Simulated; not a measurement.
# Preparing FeClO (Pmmn) as a host crystal, part 3 of 3

Aim: the runs on the perfect crystal FeClO (Pmmn) that a defect calculation needs first.

Plane-wave PAW DFT, PBEsol+U; relaxation of the host's cell and atoms (the session's first sound run).

So far. Step 3 (Dielectric tensors of the host): The principal values of the electronic dielectric tensor are 3.57, 4.46 and 5.82. The principal values of the static dielectric tensor are 4.32, 10.76 and 18.33.

### Step 4. Defect free supercell relaxed from displaced atoms

This step: plane-wave PAW DFT, PBEsol+U; relaxation of the defect-free supercell from random displacements, a test of the host's stability.

System of this step: FeClO (Pmmn). The cell holds 48 atoms: 16 Fe, 16 Cl and 16 O. Its edges and angles: a = 10.144 Å, b = 10.144 Å, c = 8.321 Å, α = 90.0°, β = 90.0°, γ = 80.5°.

pristine.rattled/input.yaml

```yaml
crystal:
  lattice:
    - [6.5542385128, 7.7422141118, 0.0]
    - [-6.5542385128, 7.7422141118, 0.0]
    - [0.0, 0.0, 8.3210606395]
  atoms:
    - { symbol: Fe, position: [0.125, 0.375, 0.107355102], spin: 5.0 }
    - { symbol: Fe, position: [0.375, 0.125, 0.107355102], spin: 5.0 }
    - { symbol: Fe, position: [0.125, 0.125, 0.892644898], spin: 5.0 }
    - { symbol: Fe, position: [0.375, 0.375, 0.892644898], spin: 5.0 }
    - { symbol: Cl, position: [0.0, 0.0, 0.3142183928] }
    - { symbol: Cl, position: [0.25, 0.25, 0.3142183928] }
    - { symbol: Cl, position: [0.0, 0.25, 0.6857816072] }
    - { symbol: Cl, position: [0.25, 0.0, 0.6857816072] }
    - { symbol: O, position: [0.0, 0.0, 0.9544648467] }
    - { symbol: O, position: [0.25, 0.25, 0.9544648467] }
    - { symbol: O, position: [0.0, 0.25, 0.0455351533] }
    - { symbol: O, position: [0.25, 0.0, 0.0455351533] }
    - { symbol: Fe, position: [0.125, 0.875, 0.107355102], spin: 5.0 }
    - { symbol: Fe, position: [0.375, 0.625, 0.107355102], spin: 5.0 }
    - { symbol: Fe, position: [0.125, 0.625, 0.892644898], spin: 5.0 }
    - { symbol: Fe, position: [0.375, 0.875, 0.892644898], spin: 5.0 }
    - { symbol: Cl, position: [0.0, 0.5, 0.3142183928] }
    - { symbol: Cl, position: [0.25, 0.75, 0.3142183928] }
    - { symbol: Cl, position: [0.0, 0.75, 0.6857816072] }
    - { symbol: Cl, position: [0.25, 0.5, 0.6857816072] }
    - { symbol: O, position: [0.0, 0.5, 0.9544648467] }
    - { symbol: O, position: [0.25, 0.75, 0.9544648467] }
    - { symbol: O, position: [0.0, 0.75, 0.0455351533] }
    - { symbol: O, position: [0.25, 0.5, 0.0455351533] }
    - { symbol: Fe, position: [0.625, 0.375, 0.107355102], spin: 5.0 }
    - { symbol: Fe, position: [0.875, 0.125, 0.107355102], spin: 5.0 }
    - { symbol: Fe, position: [0.625, 0.125, 0.892644898], spin: 5.0 }
    - { symbol: Fe, position: [0.875, 0.375, 0.892644898], spin: 5.0 }
    - { symbol: Cl, position: [0.5, 0.0, 0.3142183928] }
    - { symbol: Cl, position: [0.75, 0.25, 0.3142183928] }
    - { symbol: Cl, position: [0.5, 0.25, 0.6857816072] }
    - { symbol: Cl, position: [0.75, 0.0, 0.6857816072] }
    - { symbol: O, position: [0.5, 0.0, 0.9544648467] }
    - { symbol: O, position: [0.75, 0.25, 0.9544648467] }
    - { symbol: O, position: [0.5, 0.25, 0.0455351533] }
    - { symbol: O, position: [0.75, 0.0, 0.0455351533] }
    - { symbol: Fe, position: [0.625, 0.875, 0.107355102], spin: 5.0 }
    - { symbol: Fe, position: [0.875, 0.625, 0.107355102], spin: 5.0 }
    - { symbol: Fe, position: [0.625, 0.625, 0.892644898], spin: 5.0 }
    - { symbol: Fe, position: [0.875, 0.875, 0.892644898], spin: 5.0 }
    - { symbol: Cl, position: [0.5, 0.5, 0.3142183928] }
    - { symbol: Cl, position: [0.75, 0.75, 0.3142183928] }
    - { symbol: Cl, position: [0.5, 0.75, 0.6857816072] }
    - { symbol: Cl, position: [0.75, 0.5, 0.6857816072] }
    - { symbol: O, position: [0.5, 0.5, 0.9544648467] }
    - { symbol: O, position: [0.75, 0.75, 0.9544648467] }
    - { symbol: O, position: [0.5, 0.75, 0.0455351533] }
    - { symbol: O, position: [0.75, 0.5, 0.0455351533] }
magnetization:
  spin_polarized: true
  initial_magnetization: 80
  spin_locking: { lock_magnetization: hard }
basis:
  ecutwfc: 420
  xc_grid: 2
hamiltonian:
  xc: pbesol
  hubbard: { sites: [{ species: Fe, l: d, u_eff: 4.0 }] }
kpoints:
  mp_grid: { grid: [1, 1, 1] }
scf:
  occupations: { method: fermi_dirac, width: 0.01 }
  max_iter: 100
  lower_state_search: "off"
output:
  forces: true
relax:
  f_tol: 0.015
  max_steps: 120
  random_displacement: { amplitude: 0.06, seed: 6903 }
checkpoint:
  write: "../pristine.rattled.run"
  compress: false
  write_wavefunctions: false
  write_every: 100000
```

The run is started by

```bash
$ dft run input.yaml --threads 8 --pin off --max-ram 15073MiB --backend cpu --events-out ev --progress --plain --runs-dir out
```

Numbers of over 12 decimals in the logs are rounded to 6 here.

The log of the run:

```text
[...]
Crystal: 48 atoms, lattice volume = 844.493 Å³
Basis set: ecut = 420 eV, 16439 PW (Γ), exchange–correlation on 144×144×120 points (8 copies of the dense FFT grid, shifted against one another)
Bands: 327, of which v1, the nominal top of the filled ones, is band 232 counted from 1 (231 counted from 0)
Symmetry: 1 space group operations
k-points: 1
[...]
Starting moments: Σ|m| = 80 μB on 16 of 48 sites
[...]
SCF iter  12: F=-97105.675245 eV  HF=-97105.675244 eV  |F-HF|=1.06e-6  |Δ(HF+E_count)|=   2.75e-6  Δρ=6.99e-6 (↑5.22e-6 ↓6.99e-6)  dr2=1.37e-6  dr2_m=5.42e-8  M=80.000 μB ∫|m|=80.016 μB  ethr=1.21e-9  ⟨swp⟩=3.0  Hψ=1577  notcnv=0
SCF 1 converged in 12 iterations: F = -97105.675245 eV  dr2 = 1.37e-6
[...]
relax step   1: F+E_penalty+E_count = -97105.67524462 eV  Δ(F+E_penalty+E_count) = +0.000e0 eV  max|allowed force component| = 1.294e0 eV/Å  Δτ_max = 0.0000 Å  (12 SCF iters, dr2 threshold 5.63e-6 eV, accepted)
[...]
relax step   2: F+E_penalty+E_count = -97106.35978389 eV  Δ(F+E_penalty+E_count) = -6.845e-1 eV  max|allowed force component| = 7.088e-1 eV/Å  Δτ_max = 0.0743 Å  (6 SCF iters, dr2 threshold 1.00e-4 eV, accepted)
relax step   3: F+E_penalty+E_count = -97106.60108228 eV  Δ(F+E_penalty+E_count) = -2.413e-1 eV  max|allowed force component| = 2.651e-2 eV/Å  Δτ_max = 0.0534 Å  (7 SCF iters, dr2 threshold 3.14e-5 eV, accepted)
relax step   4: F+E_penalty+E_count = -97106.60109194 eV  Δ(F+E_penalty+E_count) = -9.664e-6 eV  max|allowed force component| = 2.622e-2 eV/Å  Δτ_max = 0.0000 Å  (5 SCF iters, accepted)
SCF iter   1: F=—  HF=-97106.599782 eV  |F-HF|=—  |Δ(HF+E_count)|=         —  Δρ=2.35e-4 (↑1.50e-4 ↓2.35e-4)  dr2=2.06e-4  dr2_m=1.65e-4  M=80.000 μB ∫|m|=80.015 μB  β_m=0.30  ethr=1.09e-6  ⟨swp⟩=4.0  Hψ=1203  notcnv=0  defer=102
[...]
SCF iter   7: F=-97106.601444 eV  HF=-97106.601444 eV  |F-HF|=7.42e-10  |Δ(HF+E_count)|=   2.51e-8  Δρ=1.03e-6 (↑6.41e-7 ↓1.03e-6)  dr2=2.23e-8  dr2_m=1.05e-9  M=80.000 μB ∫|m|=80.015 μB  ethr=2.16e-11  ⟨swp⟩=3.0  Hψ=1582  notcnv=0
SCF 5 converged in 7 iterations: F = -97106.601444 eV  dr2 = 2.23e-8
relax step   5: F+E_penalty+E_count = -97106.60144355 eV  Δ(F+E_penalty+E_count) = -3.516e-4 eV  max|allowed force component| = 1.064e-3 eV/Å  Δτ_max = 0.0065 Å  (7 SCF iters, accepted)
SCF converged after 7 iterations
[...]
Magnetization: 80.0000 μB (272.0000 up, 192.0000 down)
Absolute magnetization: 80.0149 μB (∫|ρ↑−ρ↓|, with the PAW one-centre terms)
[...]
Per-site moments (μB) at R_I (Å): [(3.881538, 0.826312), (3.881568, 0.826327), (3.881532, 0.826313), [... 45 left out ...]
Free energy (F): -97106.601444 eV
[...]
Internal energy: -97106.601444 eV  (E = F + TS)
E sigma→0 (E₀):  -97106.601444 eV
Fermi energy:    5.477958 (↑ 7.151685, ↓ 5.116786) eV
[...]
--- Forces (eV/Å), atoms counted from 1 ---
  atom   1  Fe    -0.00016773    -0.00024465     0.00062453
  atom   2  Fe    -0.00012863     0.00000815     0.00071157
  atom   3  Fe    -0.00062306     0.00005517    -0.00106352
  atom   4  Fe    -0.00024002    -0.00005668    -0.00043601
  atom   5  Cl     0.00026311     0.00074471     0.00014694
  atom   6  Cl     0.00038464    -0.00013871    -0.00004888
  atom   7  Cl     0.00048905    -0.00042157    -0.00038621
  atom   8  Cl     0.00049014     0.00071965    -0.00004417
  atom   9  O      0.00020549     0.00019864     0.00029946
  atom  10  O      0.00008824     0.00004988     0.00026385
  atom  11  O     -0.00011225    -0.00002441    -0.00044618
  atom  12  O      0.00010131    -0.00004931    -0.00025506
  atom  13  Fe    -0.00004015    -0.00016542     0.00075670
  atom  14  Fe    -0.00023392     0.00008992     0.00080201
  atom  15  Fe    -0.00024633     0.00024363    -0.00047691
  atom  16  Fe    -0.00002697    -0.00014925    -0.00072471
  atom  17  Cl     0.00010383    -0.00050362     0.00032409
  atom  18  Cl    -0.00000499    -0.00018800     0.00029069
  atom  19  Cl    -0.00012563     0.00027514     0.00003968
  atom  20  Cl     0.00029246    -0.00004162    -0.00008651
  atom  21  O      0.00009609     0.00027713     0.00029206
  atom  22  O      0.00019751    -0.00023676     0.00041614
  atom  23  O      0.00016345     0.00005398    -0.00008759
  atom  24  O      0.00012446     0.00011331    -0.00021880
  atom  25  Fe     0.00000198     0.00029416     0.00054951
  atom  26  Fe    -0.00058003    -0.00004893     0.00083839
  atom  27  Fe     0.00022447    -0.00007725    -0.00078136
  atom  28  Fe    -0.00022969    -0.00019232    -0.00073938
  atom  29  Cl    -0.00009197     0.00017689     0.00024495
  atom  30  Cl    -0.00003113     0.00024746     0.00006757
  atom  31  Cl    -0.00019059     0.00022984    -0.00010113
  atom  32  Cl    -0.00039817    -0.00006119    -0.00020679
  atom  33  O      0.00050652    -0.00001397     0.00006529
  atom  34  O      0.00005267    -0.00010492     0.00000730
  atom  35  O     -0.00008330    -0.00008708    -0.00036959
  atom  36  O      0.00019918    -0.00006519    -0.00050028
  atom  37  Fe     0.00009063    -0.00003880     0.00044635
  atom  38  Fe    -0.00029241    -0.00013361     0.00087887
  atom  39  Fe    -0.00032984    -0.00000397    -0.00054682
  atom  40  Fe     0.00004200    -0.00024039    -0.00056781
  atom  41  Cl    -0.00010771     0.00011225     0.00021166
  atom  42  Cl     0.00002523     0.00038969     0.00026024
  atom  43  Cl     0.00010971    -0.00027313    -0.00011324
  atom  44  Cl    -0.00027402    -0.00003510    -0.00041924
  atom  45  O     -0.00011078    -0.00016391     0.00032220
  atom  46  O      0.00019381    -0.00000238     0.00019392
  atom  47  O      0.00006689    -0.00020479     0.00006527
  atom  48  O      0.00015477    -0.00028876    -0.00046872
  max |Σ_I F_I| component: 3.03e-5 eV/Å
Occupation matrices written to <dir>
--- Relaxed structure (5 steps of the walk, 5 accepted, 0 SCFs on fresh bases) ---
  F+E_penalty+E_count = -97106.60144355 eV   max|allowed force component| = 1.064e-3 eV/Å
  atoms:
    - { symbol: Fe, position: [0.125266, 0.374682, 0.107292] }
    - { symbol: Fe, position: [0.375254, 0.124681, 0.107291] }
    - { symbol: Fe, position: [0.125255, 0.124676, 0.892362] }
    - { symbol: Fe, position: [0.375263, 0.374673, 0.892326] }
    - { symbol: Cl, position: [0.000184, -0.000401, 0.314057] }
    - { symbol: Cl, position: [0.250253, 0.249689, 0.314064] }
    - { symbol: Cl, position: [0.000294, 0.249733, 0.685600] }
    - { symbol: Cl, position: [0.250166, -0.000377, 0.685573] }
    - { symbol: O, position: [0.000244, -0.000318, 0.954372] }
    - { symbol: O, position: [0.250258, 0.249678, 0.954371] }
    - { symbol: O, position: [0.000261, 0.249672, 0.045296] }
    - { symbol: O, position: [0.250249, -0.000318, 0.045265] }
    - { symbol: Fe, position: [0.125255, 0.874672, 0.107276] }
    - { symbol: Fe, position: [0.375260, 0.624676, 0.107258] }
    - { symbol: Fe, position: [0.125254, 0.624672, 0.892321] }
    - { symbol: Fe, position: [0.375251, 0.874683, 0.892327] }
    - { symbol: Cl, position: [0.000312, 0.499743, 0.314051] }
    - { symbol: Cl, position: [0.250287, 0.749701, 0.314030] }
    - { symbol: Cl, position: [0.000214, 0.749635, 0.685559] }
    - { symbol: Cl, position: [0.250275, 0.499694, 0.685558] }
    - { symbol: O, position: [0.000258, 0.499673, 0.954375] }
    - { symbol: O, position: [0.250251, 0.749680, 0.954347] }
    - { symbol: O, position: [0.000256, 0.749678, 0.045236] }
    - { symbol: O, position: [0.250261, 0.499678, 0.045235] }
    - { symbol: Fe, position: [0.625257, 0.374677, 0.107292] }
    - { symbol: Fe, position: [0.875255, 0.124666, 0.107297] }
    - { symbol: Fe, position: [0.625255, 0.124680, 0.892350] }
    - { symbol: Fe, position: [0.875263, 0.374672, 0.892368] }
    - { symbol: Cl, position: [0.500244, -0.000332, 0.314052] }
    - { symbol: Cl, position: [0.750249, 0.249672, 0.314063] }
    - { symbol: Cl, position: [0.500232, 0.249637, 0.685568] }
    - { symbol: Cl, position: [0.750284, -0.000300, 0.685576] }
    - { symbol: O, position: [0.500239, -0.000310, 0.954368] }
    - { symbol: O, position: [0.750259, 0.249675, 0.954384] }
    - { symbol: O, position: [0.500257, 0.249681, 0.045260] }
    - { symbol: O, position: [0.750243, -0.000323, 0.045262] }
    - { symbol: Fe, position: [0.625247, 0.874676, 0.107283] }
    - { symbol: Fe, position: [0.875260, 0.624681, 0.107282] }
    - { symbol: Fe, position: [0.625266, 0.624675, 0.892329] }
    - { symbol: Fe, position: [0.875253, 0.874679, 0.892333] }
    - { symbol: Cl, position: [0.500235, 0.499665, 0.314040] }
    - { symbol: Cl, position: [0.750207, 0.749637, 0.314045] }
    - { symbol: Cl, position: [0.500295, 0.749725, 0.685562] }
    - { symbol: Cl, position: [0.750250, 0.499652, 0.685586] }
    - { symbol: O, position: [0.500266, 0.499673, 0.954350] }
    - { symbol: O, position: [0.750254, 0.749682, 0.954367] }
    - { symbol: O, position: [0.500252, 0.749679, 0.045229] }
    - { symbol: O, position: [0.750259, 0.499682, 0.045272] }
```

Wall time 62 s (8 threads of Arm Neoverse N1, shared host); peak memory 1.8 GiB.

The steps of the relaxation:

```
step  energy less that of the first step (eV)  largest force component (eV/Å)
   1                                   0.0000                          1.2938
   2                                  -0.6845                          0.7088
   3                                  -0.9258                          0.0265
   4                                  -0.9258                          0.0262
   5                                  -0.9262                          0.0011
```

This step gave:

| Property | Result |
| --- | --- |
| total moment | 80 μB |
| integral of the absolute spin density | 80.01 μB |
| spin contamination | 0.06201 |

Site moment by element, in μB:

```
element  atoms  mean  spread (r.m.s.)  least  largest
     Fe     16  3.88             0.00   3.88     3.88
     Cl     16  0.21             0.00   0.21     0.21
      O     16  0.42             0.00   0.42     0.42
```

The atoms farthest from the mean of their element:

```
atom         x, y, z (Å)  site moment (μB)
Fe28    3.28, 9.68, 7.43              3.88
Fe26    4.92, 7.74, 0.89              3.88
 Fe2    1.64, 3.87, 0.89              3.88
Fe14   -1.63, 7.74, 0.89              3.88
Fe37  -1.63, 11.61, 0.89              3.88
 Fe4    0.00, 5.81, 7.43              3.88
Fe15   -3.27, 5.81, 7.43              3.88
 O22   -3.27, 7.74, 7.94              0.42
```

The relaxation ends 19 meV an atom lower than the displaced start, with a largest force component of 0.0011 eV/Å.

### Step 5. Outcome

- primitive cell vectors, lengths: 3.277, 3.871, 8.321 Å
- electronic dielectric constant: principal values (3.57, 4.46, 5.82)
- static dielectric constant: principal values (4.32, 10.76, 18.33)
- symmetric supercell less the displaced and relaxed one: 0.000 eV

In words: Step 4: The energy fell by 0.926 eV from the randomly displaced start; the atoms end within 0.005 Å of the sites as typed, once the mean shift is taken out. The displaced cell ends within 0.01 eV of the symmetric one, so no lower structure shows in this supercell. The k-mesh can miss the band edges, so this gap is an upper bound at this level. All at zero temperature.

[Logs are printed without paths, hosts, clocks, repeated set-up lines and the standing remarks that a program may print on its own settings, such as how far it seeks lower states.]

[Hosts, paths, dates, database ids (printed as entryN), source tags and the programs' standing remarks are cut or masked in the printed files.]

[Runs of the host that timed out are not shown.]

[For some hosts the program warned that the k-mesh of the response run may be too coarse for force constants and the static dielectric constant; such warnings are not always shown.]

[The program warned that the k-mesh of a response run behind this text may be too coarse: force constants, and the static dielectric constant and all else formed from them, are not shown converged.]
